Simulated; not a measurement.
# Cost against accuracy in the optics of MgH2O2 (model structure)

How far do the settings move the optical read-outs of MgH2O2 (model structure)? The structure is a model built here, which may or may not match a known phase.

Program: an electronic-structure code. Level of theory: DFT, PBE, plane-wave PAW, default files, scalar-relativistic, independent-particle optical response without local fields. Results are calculated unless marked as measured.

### Step 1. The starting structure

The cell holds 5 atoms: 1 Mg, 2 O and 2 H. Its edges and angles: a = 3.393 Å, b = 3.395 Å, c = 31.925 Å, α = 90.0°, β = 90.0°, γ = 120.1°. All Mn replaced by Mg in a single layer of MnH2O2. Vacuum lies along c. The height across the vacuum is the one that the program set for its solve, not the one typed.

### Step 2. Relaxation

The structure was built or cut out here, so it is relaxed before any spectrum is computed.

This step: DFT, PBE, plane-wave PAW, default files, scalar-relativistic, relaxation.

input.yaml reads:

```yaml
crystal:
  lattice:
    - [3.39315683, 0.0, 0.0]
    - [-1.70368151, 2.93707761, 0.0]
    - [0.0, 0.0, 20.04086868]
  atoms:
    - { symbol: Mg, position: [0.0, 0.0, 0.50009614] }
    - { symbol: O, position: [0.67354974, 0.3366134, 0.4463441] }
    - { symbol: O, position: [0.32186861, 0.67176714, 0.55531044] }
    - { symbol: H, position: [0.73522863, 0.40303933, 0.39863934] }
    - { symbol: H, position: [0.4177356, 0.76903388, 0.60136066] }
  periodic: [true, true, false]
kpoints:
  mp_grid: { grid: [9, 9, 1] }
scf:
  occupations: { method: fermi_dirac, width: 0.05 }
hamiltonian:
  xc: pbe
  pseudopotentials: { kind: paw }
output:
  forces: true
  stress: true
relax:
  f_tol: 0.02
  max_steps: 50
  cell: {}
```

Started as:

```bash
$ dft run input.yaml --threads 4 --pin off --max-ram 8192MiB --backend cpu --events-out ev --progress --plain --runs-dir out
```

Numbers of over 12 decimals in the logs are rounded to 6 here.

Log:

```text
[...]
cell:  # Å, volume = 280.5016 Å³
    - [3.184760, 0.00442695, 0]
    - [-1.595215, 2.756594, 0]
    - [0, 0, 31.925423]
  atoms:
    - { symbol: Mg, position: [0.029580, 0.035970, 0.314090] }
    - { symbol: O, position: [0.696249, 0.369291, 0.281697] }
    - { symbol: O, position: [0.362916, 0.702652, 0.346483] }
    - { symbol: H, position: [0.696319, 0.369433, 0.251503] }
    - { symbol: H, position: [0.363318, 0.703108, 0.376677] }
[key lines of the parts left out:]
SCF converged after 5 iterations
Free energy (F): -3094.014749 eV
Fermi energy:    -2.848050 eV
P = ½ c Tr σ = 0.0012 N/m
```

It took 17 s on 4 threads of Intel Xeon Platinum 8488C (Sapphire Rapids), shared host; peak memory 0.69 GiB; 64 s of CPU time.

With the open boundary the program solves in a cell lengthened to 31.9 Å along the normal; volumes below are of that cell.

Step by step:

```tsv
step	energy less that of the first step (eV)	largest force component (eV/Å)	volume (Å³)
1	0.0000	0.6544	318.17
2	-0.2294	0.6533	306.20
3	-0.3395	0.9646	285.05
4	-0.3556	0.0144	282.16
5*	-0.3426	0.0096	282.16
6	-0.3442	0.0062	280.50
7*	-0.3431	0.0059	280.50
```

Relaxation steps marked * repeat the geometry before them on a plane-wave basis chosen anew for their cell, so energy and pressure can jump there.

```tsv
cell as run	before	after	change
a (Å)	3.393	3.185	-6.1 %
b (Å)	3.395	3.185	-6.2 %
γ (°)	120.12	119.98	-0.1 %
```

The atoms that moved most (Å, along periodic axes as changes of fractional coordinates times the final cell, across vacuum about the mean position):

```tsv
atom	dx	dy	dz	length
H5	-0.068	-0.182	-0.026	0.196
O3	0.081	0.085	-0.067	0.136
H4	-0.070	-0.093	0.040	0.123
Mg1	0.037	0.099	0.005	0.106
O2	0.020	0.090	0.048	0.104
```

The relaxed structure:

```xyz
5
Lattice="3.1848 0.0044 0.0000 -1.5952 2.7566 0.0000 0.0000 0.0000 31.9254" Properties=species:S:1:pos:R:3
Mg    0.0368    0.0993   10.0274
O     1.6283    1.0211    8.9933
O     0.0349    1.9385   11.0616
H     1.6283    1.0215    8.0293
H     0.0355    1.9398   12.0256
```

The relaxation ends with a largest force component of 0.0059 eV/Å.

### Step 3. Spectrum

The spectrum is a sum over vertical transitions between filled and empty bands at the fixed density, so many empty bands are needed.

This step: DFT, PBE, plane-wave PAW, default files, scalar-relativistic, independent-particle optical response without local fields.

input.yaml reads:

```yaml
crystal:
  lattice:
    - [3.1847597538, 0.0044269453, 0.0]
    - [-1.5952148089, 2.7565940261, 0.0]
    - [0.0, 0.0, 31.9254227055]
  atoms:
    - { symbol: Mg, position: [0.0295796916, 0.0359700274, 0.3140895624] }
    - { symbol: O, position: [0.6962490222, 0.3692907941, 0.2816970233] }
    - { symbol: O, position: [0.3629163865, 0.7026517577, 0.346482746] }
    - { symbol: H, position: [0.6963193654, 0.3694333122, 0.2515031617] }
    - { symbol: H, position: [0.3633181144, 0.7031078586, 0.3766767787] }
  periodic: [true, true, false]
kpoints:
  mp_grid: { grid: [10, 10, 1] }
scf:
  occupations: { method: fixed }
hamiltonian:
  xc: pbe
  pseudopotentials: { kind: paw }
output:
  optics:
    e_range: [0, 20]
    de: 0.05
    sigma: 0.15
    nscf_kmesh: { grid: [14, 14, 1] }
    bands: { spectra_wanted_up_to: 20 }
```

Log:

```text
[...]
Crystal: 5 atoms, lattice volume = 280.502 Å³
Basis set: ecut = 420 eV, 5543 PW (Γ)
Bands: 17, of which v1, the nominal top of the filled ones, is band 12 counted from 1 (11 counted from 0)
[...]
k-points: 52 of 100 (time reversal used)
[...]
SCF 1 converged in 10 iterations: F = -3094.014793 eV  dr2 = 2.75e-12
[...]
SCF converged after 10 iterations
Free energy (F): -3094.014793 eV
[...]
Fermi energy:    -4.572793 eV
[...]
(head of the table of spectra)
# eps_inf(xx yy zz) = 1.249225 1.249252 1.264757
# eps_inf_bands = all
# eps_inf_summed_bands(xx yy zz) = 1.235495 1.235526 1.253940
# eps_inf_completed(xx yy zz) = 1.249225 1.249252 1.264757
# k_sum = mesh_cells
# eps2_relative_error = 0.0010
# eps_inf_relative_error = 0.0052
# f_sum_n_eff(xx yy zz) = 10.374020 10.374067 11.691324 of n_electrons = 24.000000
# f_sum_n_eff_momentum_only(xx yy zz) = 9.547402 9.547737 10.987956
# n_bands = 92
# n_bands_set_by = photon_energy
# valid_up_to_ev = 26.677857
# evaluated_top_ev = 103.750000
# all_electron_strengths = true
# band_completion = completed
# lanczos_steps = 6
# wanted_up_to_ev = 20.000000
# change_inside_cells = 0.0002 (estimated)
```

Elapsed: 77 s, on 4 threads; peak memory 2.5 GiB.

Numbers from this step:

- static polarisability along x: 0.6332 Å
- onset (0.5 % absorbance, or the direct gap if higher): 3.364 eV
- strongest absorbance peak: 12.29 eV
- peak absorbance: 11.76 %
- least direct gap on the mesh: 3.364 eV
- bands summed: 92
- spectra valid up to: 26.68 eV
- program's estimate of the k-sum error in Im epsilon: 0.1 %
- electrons in the f-sum: 10.37

The absorbance of the free sheet, E ∥ x or y has structure finer than the step of the table below, so its rows give means over 0.5 eV, whole bins alone (the curve runs from 0 to 20 eV). Peaks (eV: height): 12.30: 11.8, 14.10: 8.42, 15.00: 6.24, 17.80: 7.82.

Absorbance of the free sheet, E ∥ x or y against photon energy; means over each step:

```tsv
photon energy (eV)	absorbance of the free sheet, E ∥ x or y (%)
2.5	0
3.0	0.0164
3.5	0.710
4.0	0.692
4.5	0.687
5.0	0.653
5.5	0.709
6.0	0.782
6.5	0.911
7.0	1.20
7.5	1.36
8.0	1.69
8.5	1.67
9.0	2.32
9.5	2.80
10.0	3.53
10.5	4.08
11.0	4.38
11.5	5.46
12.0	9.14
12.5	11.1
13.0	8.19
13.5	6.33
14.0	7.24
14.5	5.25
15.0	6.05
15.5	5.75
16.0	5.43
16.5	4.52
17.0	4.22
17.5	5.61
18.0	7.32
18.5	6.00
19.0	5.38
19.5	5.09
```

### Step 4. Settings drawn wide

Against step 3, at the same geometry, the occupations, the smearing width and the accuracy preset change.

A run with unusual but legal settings.

input.yaml: that of step 3 with these lines changed.

```diff
@@ -15,3 +15,3 @@
 scf:
-  occupations: { method: fixed }
+  occupations: { method: methfessel_paxton, width: 0.2 }
 hamiltonian:
@@ -26 +26,2 @@
     bands: { spectra_wanted_up_to: 20 }
+accuracy: low
```

Log:

```text
[...]
Crystal: 5 atoms, lattice volume = 280.502 Å³
Basis set: ecut = 420 eV, 5543 PW (Γ)
Bands: 17, of which v1, the nominal top of the filled ones, is band 12 counted from 1 (11 counted from 0)
Symmetry: 1 space group operations
[...]
k-points: 52 of 100 (time reversal used)
[...]
SCF iter   1: F=—  HF=-3094.015077 eV  |F-HF|=—  |Δ(HF+E_count)|=         —  Δρ=7.00e-4  dr2=3.80e-3  ethr=1.77e-3  ⟨swp⟩=5.2  Hψ=4592  notcnv=0
[...]
SCF iter  10: F=-3094.014793 eV  HF=-3094.014793 eV  |F-HF|=4.55e-13  |Δ(HF+E_count)|=  5.18e-11  S|Δr|=    0.00e0  Δρ=4.67e-8  dr2=4.23e-12  ethr=1.00e-12  ⟨swp⟩=12.0  Hψ=3948  notcnv=0
SCF 1 converged in 10 iterations: F = -3094.014793 eV  dr2 = 4.23e-12
[...]
NSCF: frozen V_eff on 100 k-points
[...]
output.optics: what the bands over the 92 summed would add to eps1, eps2 and the energy-loss function is held between a lower and an upper bound (6 Lanczos steps). eps1, eps2 and their loss function (loss_summed_bands) are given on every row as the summed bands alone make them. Along an axis, on a row where the two bounds hold the loss function to about 1 % of the greater of itself and 0.5 % of |1/eps|, its cell (loss_completed) is given, with the completed eps1 and eps2 that it is formed of (a cell that is left empty reads nan in the table and null in the record). The two bounds hold it so along every axis on all 401 rows up to 20.000 eV. [rest of the remark cut]
SCF converged after 10 iterations
Stability not checked: this state was not tested for a lower state beside it, because cold or Methfessel-Paxton smearing, or corrected tetrahedra, fill the levels in a way that the test cannot read (fill_not_monotonic; see scf.lower_state_search)
Free energy (F): -3094.014793 eV
[...]
Internal energy: -3094.014793 eV  (E = F + TS)
E sigma→0 (E₀):  -3094.014793 eV
Fermi energy:    -2.885248 eV
Step filling:    the computed levels leave a gap of 3.3644 eV = 16.8 smearing widths at the electron count; against every level under it full and every level over it empty, smearing changes F+E_penalty+E_count by +3.26e-31 meV and its σ→0 estimate by -1.13e-29 meV
[...]
--- Band table (eV; the first three rows and the last of 52) ---
  k-point 0: bands = [... 8 lower, -5.1178, -5.1165, -4.5738, -4.5728, -1.2084 (-1.2084°), -0.8035 (-0.8036°), 0.1889, 0.2422, ... 1 higher]
  k-point 1: bands = [... 8 lower, -5.3202, -5.1686, -4.8561, -4.6015, -0.9505 (-0.9505°), -0.6263 (-0.6264°), 0.3927, 0.4378, ... 1 higher]
  k-point 2: bands = [... 8 lower, -5.8370, -5.4290, -5.2977, -4.6795, -0.2949 (-0.2949°), -0.1028 (-0.1028°), 0.9940, 1.0234, ... 1 higher]
  k-point 51: bands = [... 8 lower, -7.0363, -6.4023, -5.6055, -4.8911, 2.8410, 3.1868 (3.1868°), 3.8865 (3.8865°), 3.9596, ... 1 higher]
  ° read free of the cell's end (the report's vacuum.weakly_bound_levels)
```

It took 78 s on 4 threads; peak memory 2.5 GiB; 5.1 min of CPU time.

The run finished with changed settings (accuracy = "low", scf.occupations.method = "methfessel_paxton" and scf.occupations.width = 0.2); it serves as a test.

The static polarisability stays at 0.633 Å, the least direct gap stays at 3.36 eV, the onset stays at 3.36 eV and the strongest peak stays at 12.3 eV, at about the same cost.

The absorbance of the free sheet, sound run = this run has structure finer than the step of the table below, so its rows give means over 0.5 eV, whole bins alone (the curve runs from 0 to 20 eV). Peaks (eV: height): 12.30: 11.8, 14.10: 8.42, 15.00: 6.24, 17.80: 7.82.

The runs together. Absorbance of the free sheet, sound run = this run against photon energy; means over each step:

photon energy (eV), absorbance of the free sheet, sound run = this run (%) and a bar:
```
      2.5        0.0 
      3.0        0.0 
      3.5        0.7 ##
      4.0        0.7 ##
      4.5        0.7 ##
      5.0        0.7 ##
      5.5        0.7 ##
      6.0        0.8 ##
      6.5        0.9 ##
      7.0        1.2 ###
      7.5        1.4 ####
      8.0        1.7 #####
      8.5        1.7 #####
      9.0        2.3 ######
      9.5        2.8 ########
     10.0        3.5 ##########
     10.5        4.1 ###########
     11.0        4.4 ############
     11.5        5.5 ###############
     12.0        9.1 #########################
     12.5       11.1 ##############################
     13.0        8.2 ######################
     13.5        6.3 #################
     14.0        7.2 ####################
     14.5        5.3 ##############
     15.0        6.1 ################
     15.5        5.7 ################
     16.0        5.4 ###############
     16.5        4.5 ############
     17.0        4.2 ###########
     17.5        5.6 ###############
     18.0        7.3 ####################
     18.5        6.0 ################
     19.0        5.4 ###############
     19.5        5.1 ##############
```

### Step 5. Coarser mesh, 6×6×1

The spectrum is a sum over the zone, so the mesh is the first thing to converge.

input.yaml: that of step 4 with these lines changed.

```diff
@@ -15,3 +15,3 @@
 scf:
-  occupations: { method: methfessel_paxton, width: 0.2 }
+  occupations: { method: fixed }
 hamiltonian:
@@ -24,4 +24,3 @@
     sigma: 0.15
-    nscf_kmesh: { grid: [14, 14, 1] }
+    nscf_kmesh: { grid: [6, 6, 1] }
     bands: { spectra_wanted_up_to: 20 }
-accuracy: low
```

Log:

```text
[...]
Crystal: 5 atoms, lattice volume = 280.502 Å³
Basis set: ecut = 420 eV, 5543 PW (Γ)
Bands: 17, of which v1, the nominal top of the filled ones, is band 12 counted from 1 (11 counted from 0)
[...]
k-points: 52 of 100 (time reversal used)
[...]
SCF 1 converged in 10 iterations: F = -3094.014793 eV  dr2 = 2.75e-12
[...]
SCF converged after 10 iterations
Free energy (F): -3094.014793 eV
[...]
Fermi energy:    -4.572793 eV
[...]
(head of the table of spectra)
# eps_inf(xx yy zz) = 1.249291 1.249295 1.264736
# eps_inf_bands = all
# eps_inf_summed_bands(xx yy zz) = 1.235533 1.235546 1.253952
# eps_inf_completed(xx yy zz) = 1.249291 1.249295 1.264736
# k_sum = mesh_cells
# eps2_relative_error = 0.0013
# eps_inf_relative_error = 0.0059
# f_sum_n_eff(xx yy zz) = 10.395279 10.393244 11.706627 of n_electrons = 24.000000
# f_sum_n_eff_momentum_only(xx yy zz) = 9.560158 9.555162 10.998057
# n_bands = 92
# n_bands_set_by = photon_energy
# valid_up_to_ev = 26.676975
# evaluated_top_ev = 103.600000
# all_electron_strengths = true
# band_completion = completed
# lanczos_steps = 6
# wanted_up_to_ev = 20.000000
# change_inside_cells = 0.0005 (estimated)
```

Wall time 26 s (4 threads); peak memory 1.5 GiB; 98 s of CPU time.

This step gave:

* static polarisability along x: 0.6333 Å
* peak absorbance: 11.77 %
* program's estimate of the k-sum error in Im epsilon: 0.13 %
* electrons in the f-sum: 10.40

The absorbance of the free sheet has structure finer than the step of the table below, so its rows give means over 1 eV, whole bins alone (the curve runs from 0 to 20 eV). Peaks (eV: height): base run 12.3: 11.8, 14.1: 8.42, 15.0: 6.24, 17.8: 7.82; coarser mesh, 6×6×1 12.3: 11.8, 14.1: 8.42, 15.0: 6.24, 17.8: 7.82.

The runs together. The absorbance of the free sheet by photon energy; means over each step:

```tsv
photon energy (eV)	base run (%)	coarser mesh, 6×6×1 (%)
2	0	0
3	0.143	0.143
4	0.739	0.739
5	0.652	0.652
6	0.790	0.789
7	1.17	1.17
8	1.64	1.64
9	2.26	2.26
10	3.48	3.48
11	4.47	4.47
12	8.92	8.91
13	8.37	8.37
14	6.52	6.53
15	5.74	5.74
16	5.28	5.28
17	4.34	4.34
18	6.98	6.98
19	5.39	5.39
```

The static polarisability stays at 0.633 Å, the least direct gap stays at 3.36 eV, the onset stays at 3.36 eV and the strongest peak stays at 12.3 eV, in 33 % of the base run's time.

### Step 6. What came out

| Property | Result |
| --- | --- |
| static polarisability along x | 0.633 Å |
| onset (0.5 % absorbance, or the direct gap if higher) | 3.36 eV |
| strongest absorbance peak | 12.3 eV |
| peak absorbance | 11.8 % |

What this shows: The static polarisability changes by under 1 % in “coarser mesh, 6×6×1”. In the base run the highest peak of the absorbance is 11.8 % of normally incident light, at 12.29 eV (E ∥ x, up to 20 eV). Excitons and phonon-assisted transitions are missing, and so are local fields; PBE gaps are as a rule too small, which pulls the onset down and the polarisability up. In the base run ε includes the program's bounded estimate of what the bands above those summed add. In the base run the cell is 31.9 Å high, and the in-plane polarisability is (ε − 1) times that height over 4π; a run in another cell uses its own height.

[Logs are printed without paths, hosts, clocks, repeated set-up lines and the standing remarks that a program may print on its own settings, such as how far it seeks lower states.]

[Hosts, paths, dates, database ids (printed as entryN), source tags and the programs' standing remarks are cut or masked in the printed files.]
